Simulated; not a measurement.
# Starting-point dependence of the GW gap of InAs (F-43m), part 2 of 2

One-shot GW is not self-consistent; how far does the start matter for InAs (F-43m)?

G0W0 on several functionals, plane waves, PAW. Known limits of the many-body steps: not at the basis limit; mesh may overstate the screening; screening runs away on this mesh; no spin-orbit coupling; coarse k mesh.

So far. Step 2 (G0W0 on r2SCAN): The gap on the mesh goes from 0.27 eV to 0.52 eV, a correction of +0.25 eV. Between the two edge states, bare exchange in place of the xc potential would open the gap by 5.35 eV, and correlation takes back 5.10 eV. Step 3 (G0W0 on HSE06): Against the run with 4×4×4 mesh, 124 empty bands, screening to 100 eV, PAW set soft_1 files on r2SCAN, the gap moves by +0.16 eV, while the start moved by +0.35 eV.

The database entry behind the starting cell differs from later determinations by our own check (about 0.4 % short), so it need not match the best structure at ambient conditions.

In doubt: masses and optical values from hybrid runs of this build are listed as unsure (steps 3, 4, 5), which bears on the screening that GW takes from such a start.

## Step 4: G0W0 on PBE0

This step: G0W0 on PBE0, plane waves, PAW; PAW set soft_1.

input.yaml

```yaml
crystal:
  lattice:
    - [0.0, 3.018, 3.018]
    - [3.018, 0.0, 3.018]
    - [3.018, 3.018, 0.0]
  atoms:
    - { symbol: In, position: [0.0, 0.0, 0.0] }
    - { symbol: As, position: [0.25, 0.25, 0.25] }
kpoints:
  mp_grid: { grid: [4, 4, 4] }
hamiltonian:
  xc: pbe0
  pseudopotentials: { kind: paw, paw: { folder: soft_1 } }
scf:
  occupations: { method: fixed }
gw:
  n_empty_bands: 124
  ecut_chi: 100
  qp_bands: [v2, c2]
  qp_kpoints: band_edges
  screening: { model: contour_deformation }
```

Launch:

```bash
> dft run input.yaml --threads 3 --pin off --max-ram 92160MiB --backend cuda --events-out ev --progress --plain --runs-dir out --devices 1 --max-vram 13GiB
```

Numbers of over 12 decimals in the logs are rounded to 6 here.

What it wrote:

```text
GPUs: using 1 of 1 available (devices: 1).
[...]
GPU FFT provider: cuFFT
GPU libraries: cuBLAS 13.8.2, cuFFT 12.4.0, cuSOLVER 12.3.4
Crystal: 2 atoms, lattice volume = 54.978 Å³
Basis set: ecut = 420 eV, 1067 PW (Γ)
Bands: 18, of which v1, the nominal top of the filled ones, is band 14 counted from 1 (13 counted from 0)
Symmetry: 24 space group operations
[...]
k-points: 8 of 64 (time reversal used)
[...]
1    15      9.6875    -8.9908    -3.7177   -12.4238  0.7961     9.4043     9.4028  root
     1    16     13.1641    -7.1980    -4.1565   -10.9693  0.7802    12.7819    12.7789  root
[...]
6    13      4.4393   -15.3579     1.8452   -13.6900  0.7654     4.6159     4.6166  root
     6    14      4.4393   -15.3579     1.8452   -13.6900  0.7654     4.6159     4.6166  root
     6    15      9.8010    -6.1893    -3.5466    -9.2729  0.8035     9.3418     9.3379  root
     6    16     10.4399    -7.5455    -3.7084   -10.8502  0.7975    10.0392    10.0362  root
[key lines of the parts left out:]
Free energy (F): -10458.870822 eV
Fermi energy:    7.034305 eV
```

Run time: 18 s. Hardware: 1 × NVIDIA H100 80GB HBM3 (shared by 6 runs) with 3 threads of AMD EPYC 7R13 (Zen 3), shared host; peak memory 1.2 GiB.

This step gave:

```yaml
bands_summed: 138
rpa_eps_infinity_on_this_mesh_eigenvalues: 27.39, 27.39, 27.39
plane_waves_in_the_screening_matrix: 137
g0w0_gap_on_the_mesh: 0.8536 eV
k_of_the_valence_top: 0, 0, 0
k_of_the_conduction_bottom: 0, 0, 0
starting_gap_on_the_mesh: 1.244 eV
least_direct_g0w0_gap_on_the_computed_points: 0.8536 eV
```

Against the run with 4×4×4 mesh, 124 empty bands, screening to 100 eV, PAW set soft_1 files on HSE06, the gap moves by +0.17 eV, while the start moved by +0.63 eV.

## Step 5: G0W0 on Hartree-Fock

This step: G0W0 on Hartree-Fock, plane waves, PAW; PAW set soft_1.

Changes to input.yaml since step 4:

```diff
@@ -11,3 +11,3 @@
 hamiltonian:
-  xc: pbe0
+  xc: hf
   pseudopotentials: { kind: paw, paw: { folder: soft_1 } }
```

What it wrote:

```text
GPUs: using 1 of 1 available (devices: 1).
[...]
GPU FFT provider: cuFFT
GPU libraries: cuBLAS 13.8.2, cuFFT 12.4.0, cuSOLVER 12.3.4
Crystal: 2 atoms, lattice volume = 54.978 Å³
Basis set: ecut = 420 eV, 1067 PW (Γ)
Bands: 18, of which v1, the nominal top of the filled ones, is band 14 counted from 1 (13 counted from 0)
Symmetry: 24 space group operations
[...]
k-points: 8 of 64 (time reversal used)
[...]
1    15     13.4203    -8.0512    -3.0371    -8.1174  0.8789    10.4801    10.4493  root
     1    16     16.9646    -6.6126    -3.1527    -6.6495  0.8727    13.8892    13.8488  root
[...]
6    13      2.7233   -15.4516     1.3903   -15.4101  0.8627     4.0637     4.0721  root
     6    14      2.7233   -15.4516     1.3903   -15.4101  0.8627     4.0637     4.0721  root
     6    15     12.9490    -5.5673    -2.8050    -5.6194  0.8839    10.2232    10.1962  root
     6    16     13.8393    -6.6864    -2.9256    -6.7345  0.8811    10.9911    10.9618  root
[key lines of the parts left out:]
Free energy (F): -10357.486565 eV
Fermi energy:    5.893313 eV
```

Run time: 14 s. Hardware: 1 × NVIDIA H100 80GB HBM3 (shared by 6 runs) with 3 threads; peak memory 1.2 GiB; 18 s of CPU time.

Numbers from this step:

```
bands summed                                 : 138
RPA ε∞ on this mesh (eigenvalues)            : 4.103, 4.103, 4.103
plane waves in the screening matrix          : 137
G0W0 gap on the mesh                         : 2.378 eV
k of the valence top                         : 0, 0, 0
k of the conduction bottom                   : 0, 0, 0
starting gap on the mesh                     : 6.307 eV
least direct G0W0 gap on the computed points : 2.378 eV
```

Against the run with 4×4×4 mesh, 124 empty bands, screening to 100 eV, PAW set soft_1 files on PBE0, the gap moves by +1.52 eV, while the start moved by +5.06 eV.

## Step 6: Side by side

All on the 4×4×4 mesh with 124 empty bands and screening to 100 eV. Times are wall times on 1 × NVIDIA H100 80GB HBM3 (shared by 6 runs) with 3 threads of AMD EPYC 7R13 (Zen 3), shared host, good to a factor of about two.

| start | starting gap (eV) | shift (eV) | G0W0 gap (eV) | RPA ε∞ (harmonic mean) | Z (valence, conduction) | time |
| --- | --- | --- | --- | --- | --- | --- |
| r2SCAN | 0.27 | +0.25 | 0.52 | 606.37 | 0.76, 0.78 | 8.3 s |
| HSE06 | 0.61 | +0.07 | 0.68 | 71.66 | 0.76, 0.78 | 20 s |
| PBE0 | 1.24 | −0.39 | 0.85 | 27.39 | 0.78, 0.80 | 18 s |
| Hartree-Fock | 6.31 | −3.93 | 2.38 | 4.10 | 0.87, 0.88 | 14 s |

How the two edges are built up, in eV (the quasiparticle level is the starting level plus Σx plus Σc less Vxc):

| run | edge | start | Σx | Σc | Vxc | Z | QP |
| --- | --- | --- | --- | --- | --- | --- | --- |
| r2SCAN | valence top | 7.56 | -16.87 | 1.36 | -15.38 | 0.76 | 7.42 |
| r2SCAN | conduction bottom | 7.82 | -10.65 | -3.74 | -14.50 | 0.78 | 7.94 |
| HSE06 | valence top | 7.37 | -16.73 | 1.31 | -15.36 | 0.76 | 7.31 |
| HSE06 | conduction bottom | 7.99 | -10.45 | -3.71 | -14.16 | 0.78 | 7.99 |
| PBE0 | valence top | 7.03 | -16.75 | 1.23 | -15.70 | 0.78 | 7.22 |
| PBE0 | conduction bottom | 8.28 | -10.42 | -3.64 | -13.86 | 0.80 | 8.08 |
| Hartree-Fock | valence top | 5.89 | -16.71 | 1.04 | -16.63 | 0.87 | 6.85 |
| Hartree-Fock | conduction bottom | 12.20 | -9.09 | -3.06 | -9.17 | 0.88 | 9.23 |

For a hybrid start, Vxc holds its share of exact exchange.

## Step 7: What came out

| Property | Result |
| --- | --- |
| G0W0@r2SCAN | 0.52 eV (start 0.27 eV) |
| G0W0@HSE06 | 0.68 eV (start 0.61 eV) |
| G0W0@PBE0 | 0.85 eV (start 1.24 eV) |
| G0W0@Hartree-Fock | 2.38 eV (start 6.31 eV) |
| known limits | not at the basis limit; mesh may overstate the screening; screening runs away on this mesh; no spin-orbit coupling; coarse k mesh |

The starting gaps span 6.04 eV and the G0W0 gaps 1.86 eV. Between r2SCAN and Hartree-Fock, 1.86 eV of the 6.04 eV survives, 31 %. On PBE0 and Hartree-Fock the correction is negative: that start lies above its own G0W0 value. The smallest correction, +0.07 eV, is on HSE06, the start nearest to reproducing itself. Bands and cutoff are finite, so the gap is not at the basis limit. The miss can reach some tenths of an eV and take either sign; the mesh is an error of its own. The 4×4×4 mesh is coarse for this cell (its supercell is 17 Å along the shortest edge). The RPA ε∞ on it, from the r2SCAN start, is 606.37; such meshes misread the long-range screening, most where the gap is narrow. The program warns that the mesh is coarse for exact exchange, which bears on the hybrid start's gap. For the HSE06 and PBE0 start: The RPA ε∞ on this mesh reaches over 25; with a narrow direct gap a coarse mesh can overstate it, and the correction is then too small. For the r2SCAN start: On this mesh the RPA ε∞ passes 90, more than nearly any semiconductor shows; a coarse mesh does this where one point with a narrow direct gap carries much weight. The screening is then too strong, and the G0W0 gap should not be taken as the material's. The many-body steps are scalar-relativistic: spin-orbit coupling is not in them.

[Paths, hosts, dates, memory and timing lines, banners, echoed tables and standing remarks are left out of the program output.]

[Logs are printed without paths, hosts, clocks, repeated set-up lines and the standing remarks that a program may print on its own settings, such as how far it seeks lower states.]

[Runs of the session that timed out or met a known fault of the program may be left out.]

[Cells called generated may have been cut or substituted from an entry of the Crystallography Open Database or the Materials Project.]

[Hosts, paths, dates, database ids (printed as entryN), source tags and the programs' standing remarks are cut or masked in the printed files.]
